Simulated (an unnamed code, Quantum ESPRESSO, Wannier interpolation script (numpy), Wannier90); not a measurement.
# TiNb in the unnamed code and in Quantum ESPRESSO with Wannier90, part 2 of 2

The same cell of TiNb goes through two programs. Which numbers are robust?

unnamed code, and Quantum ESPRESSO with Wannier90; PBE, plane waves, spinors with spin–orbit coupling; Wannier interpolation.

So far. Step 4 (Interpolation on dense meshes): On the meshes from coarse to fine the spin Hall component z:xy at 100 K reads -48, -61 and -54 (hbar/e) S/cm. The last step changes it by about 13 %, so the sum is not converged. Step 5 (SCF on spinors, Quantum ESPRESSO): The run, held to time reversal, converged; its Fermi energy lies at 15.65 eV on this program's zero.

## (9) Berry-phase sums

Level of this step: Wannier interpolation of PBE plane-wave DFT on spinors with spin-orbit coupling, PseudoDojo norm-conserving fully relativistic potentials; rigid bands, intrinsic parts (Wannier interpolation script (numpy)).

The same sums are made on Wannier90's model.

A script takes Wannier90's subspace and gauge as they are, with no iterations of its own, and reads the exact spin matrices. Pairs of states closer than 0.02 eV are damped in the spin and orbital sums (the key broadening serves the optics alone). Meshes are rounded to multiples of the Wannier mesh, and the results are averaged over the point group, which imposes its zeros and equalities. 

The input, berry.in:

```
seed = w
model = wannier90
reduce_mesh = true
fermi_energy = 15.64973
temperature = 100
threads = 4
electrons = 9
meshes = 25 25 15  50 50 30  75 75 45
outer_window = 9.51 55.51
frozen_window = 9.51 18.65
broadening = 0.2
```

Run with:

```
> python berry.py berry.in
```

Log:

```text
Wannier interpolation of Berry-phase quantities

 bands 74, functions 36, k-points 75 (5 5 3), neighbours 8
 states in the outer window: 68 to 72; frozen: 10 to 20
 subspace: Omega_I = 31.5582 A^2 [...]; least singular value of the projections 5.63e-02; [...]; share on the trial orbitals 0.9725
 total spread 54.3273 A^2
   n      centre (A)                     spread (A^2)
   1    1.6410    0.0000    2.3230     1.9770
   2    1.6410    0.0000    2.3230     1.9770
   3    1.6410    0.0000    2.3230     2.0314
   4    1.6410    0.0000    2.3230     2.0314
   5    1.6410    0.0000    2.3230     2.0142
   6    1.6410    0.0000    2.3230     2.0142
[...]
sums are averaged over 16 operations of the point group (8 with time reversal)
 Fermi level of the model for 9 electrons at 100 K: 15.6519 eV (+2 meV from the typed one)
 model ready after 6 s

 anomalous Hall conductivity at the Fermi level (S/cm)
   mesh            T = 0: yz          zx          xy    |  T: yz          zx          xy       seconds   points summed
   25   25   15          0.0         0.0         0.0  |         0.0         0.0         0.0       5.9      9375
   50   50   30          0.0         0.0         0.0  |         0.0         0.0         0.0       8.7     13950
   75   75   45          0.0         0.0         0.0  |         0.0         0.0         0.0      23.4     38400
 mesh 25 25 15: spin Hall z:xy x:yz y:zx     -31.0     191.3      41.1; orbital    4187.4    4496.1    3401.9; Nernst   0.000   0.000   0.000
 mesh 50 50 30: spin Hall z:xy x:yz y:zx     -50.3     195.3      28.1; orbital    4206.3    4643.5    3436.5; Nernst   0.000   0.000   0.000
 mesh 75 75 45: spin Hall z:xy x:yz y:zx     -48.8     213.3      54.6; orbital    4220.7    4694.7    3440.2; Nernst   0.000   0.000   0.000
 largest part removed by the averaging on the shifted mesh 25 25 15 (noise of model and mesh): ahc 0, shc 34, ohc 492

 at the Fermi level, T = 100 K: states below 9.000, density of states 3.728 /eV a cell
[...]
plasma energies xx yy zz (eV):    6.881    6.259    6.061
[...]
spin Hall conductivity ((hbar/e) S/cm); rows current, columns field
   x         0.0        0.0        0.0
             0.0        0.0      213.3
             0.0     -207.6        0.0
   y         0.0        0.0      -49.9
             0.0        0.0        0.0
            54.6        0.0        0.0
   z         0.0      -48.8        0.0
            23.7        0.0        0.0
             0.0        0.0        0.0
 orbital (atom-centred) Hall conductivity ((hbar/e) S/cm); rows current, columns field
   x         0.0        0.0        0.0
             0.0        0.0     4694.7
             0.0    -4322.8        0.0
   y         0.0        0.0    -2918.2
             0.0        0.0        0.0
          3440.2        0.0        0.0
   z         0.0     4220.7        0.0
         -4342.7        0.0        0.0
             0.0        0.0        0.0
[...]
done after 44 s
```

Elapsed: 45 s, on 4 threads of Arm Neoverse V2, shared host; peak memory 0.4 GiB; 2.9 min of CPU time.

The model follows the run's bands within 1.5 eV of the Fermi energy to 24 meV r.m.s. and 94 meV at worst, inside the 50 and 400 meV that were set as limits.

On the meshes from coarse to fine the spin Hall component z:xy at 100 K reads -31, -50 and -49 (hbar/e) S/cm. The last step changes it by about 3 %.

## (10) Side by side

Potentials: norm-conserving in the unnamed code, norm-conserving in Quantum ESPRESSO (the same PseudoDojo files). Cutoffs 910 and 775.5 eV, self-consistent meshes 8×8×5 and 8×8×5, smearing 0.05 and 0.136 eV.

| quantity | unnamed code | Quantum ESPRESSO |
| --- | --- | --- |
| spin Hall conductivity ((hbar/e) S/cm) | -54 | -49 |
| miss along the path near the Fermi energy, r.m.s. (eV) | 0.02421 | 0.024 |

The runs together, line z:xy. Spin Hall conductivity, z:xy against shift of the Fermi energy, zero at the neutral filling; values in (hbar/e) S/cm:

| shift of the Fermi energy (eV) | unnamed code | Quantum ESPRESSO |
| --- | --- | --- |
| -1.50 | 147 | 182 |
| -1.40 | 70.3 | 47.8 |
| -1.35 | 60 | 20.2 |
| -1.25 | 123 | 132 |
| -1.20 | 258 | 225 |
| -1.10 | 284 | 479 |
| -1.00 | 89.4 | 132 |
| -0.95 | 59.5 | 68.7 |
| -0.85 | -24 | -59.1 |
| -0.75 | -113 | -294 |
| -0.70 | -177 | -441 |
| -0.60 | -362 | -231 |
| -0.55 | -303 | -95.1 |
| -0.45 | -141 | -71.5 |
| -0.35 | -131 | -60.2 |
| -0.30 | -289 | -98.8 |
| -0.20 | -106 | -175 |
| -0.10 | -58.9 | -44.2 |
| -0.05 | -42.3 | -31.1 |
| 0.00 | -53.9 | -48.8 |
| 0.05 | -70.5 | -65.3 |
| 0.10 | -91.7 | -88.7 |
| 0.20 | -163 | -160 |
| 0.30 | -420 | -399 |
| 0.35 | -498 | -491 |
| 0.45 | -372 | -318 |
| 0.55 | -266 | -226 |
| 0.60 | -209 | -192 |
| 0.70 | -266 | -235 |
| 0.75 | -288 | -295 |
| 0.85 | -419 | -394 |
| 0.95 | -289 | -262 |
| 1.00 | -258 | -241 |
| 1.10 | -252 | -257 |
| 1.20 | -200 | -194 |
| 1.25 | -209 | -202 |
| 1.35 | -228 | -228 |
| 1.40 | -224 | -228 |
| 1.50 | -192 | -210 |

## (11) Summary of results

```yaml
spin_hall_conductivity_dft: -54 (hbar/e) S/cm
spin_hall_conductivity_quantum_espresso: -49 (hbar/e) S/cm
```

What this shows: The spin Hall conductivities, -54 and -49, differ by 9.3 % of the larger, which lies inside the last mesh step of the sums (6.9), so no difference between the programs is shown. In doubt for the unnamed code: the spin Hall value (not converged in the mesh; on the coarsest mesh the averaging over the point group removed a part that isn't small against it). In doubt for Quantum ESPRESSO: the spin Hall value (not converged in the mesh; on the coarsest mesh the averaging over the point group removed a part that isn't small against it). Over the scan the two curves (z:xy) lie furthest apart at a shift of -0.70 eV (-177 against -441), which is 53 % of the larger curve's peak. Both models are summed by one script on like meshes, so this tests the states and the Wannier functions, not the sum. The spin operators differ too: projected for the unnamed code, exact for Quantum ESPRESSO. postw90, at 0 K, on coarse meshes and at the typed Fermi energy, gives a spin Hall component z:xy of -56.6 on 20×20×12; sums at 0 K on such meshes scatter, so these are rough checks. The orbital Hall values in the logs, 3955 and 4221, rest on different operators (the key l_leaves_out is set in one alone) and can't be compared. Only the intrinsic part is computed; wherever there are carriers, scattering adds side-jump and skew parts of either sign. The cell comes from a database of computed structures and need not be a phase that has been made.

[Logs and program files are shortened in this print: banners, set-up blocks, solver, clock and traceback lines can be left out without a mark of their own.]

[Logs are printed without paths, hosts, clocks, repeated set-up lines and the standing remarks that a program may print on its own settings, such as how far it seeks lower states.]

[Hosts, paths, dates, database ids (printed as entryN), source tags and the programs' standing remarks are cut or masked in the printed files.]

[Where a cell is said to come from a database of computed structures, the database is the Materials Project.]

[Lattice constants of own cells that a recipe calls measured were typed without a cited source.]

[This study's Quantum ESPRESSO runs used version 7.5.]
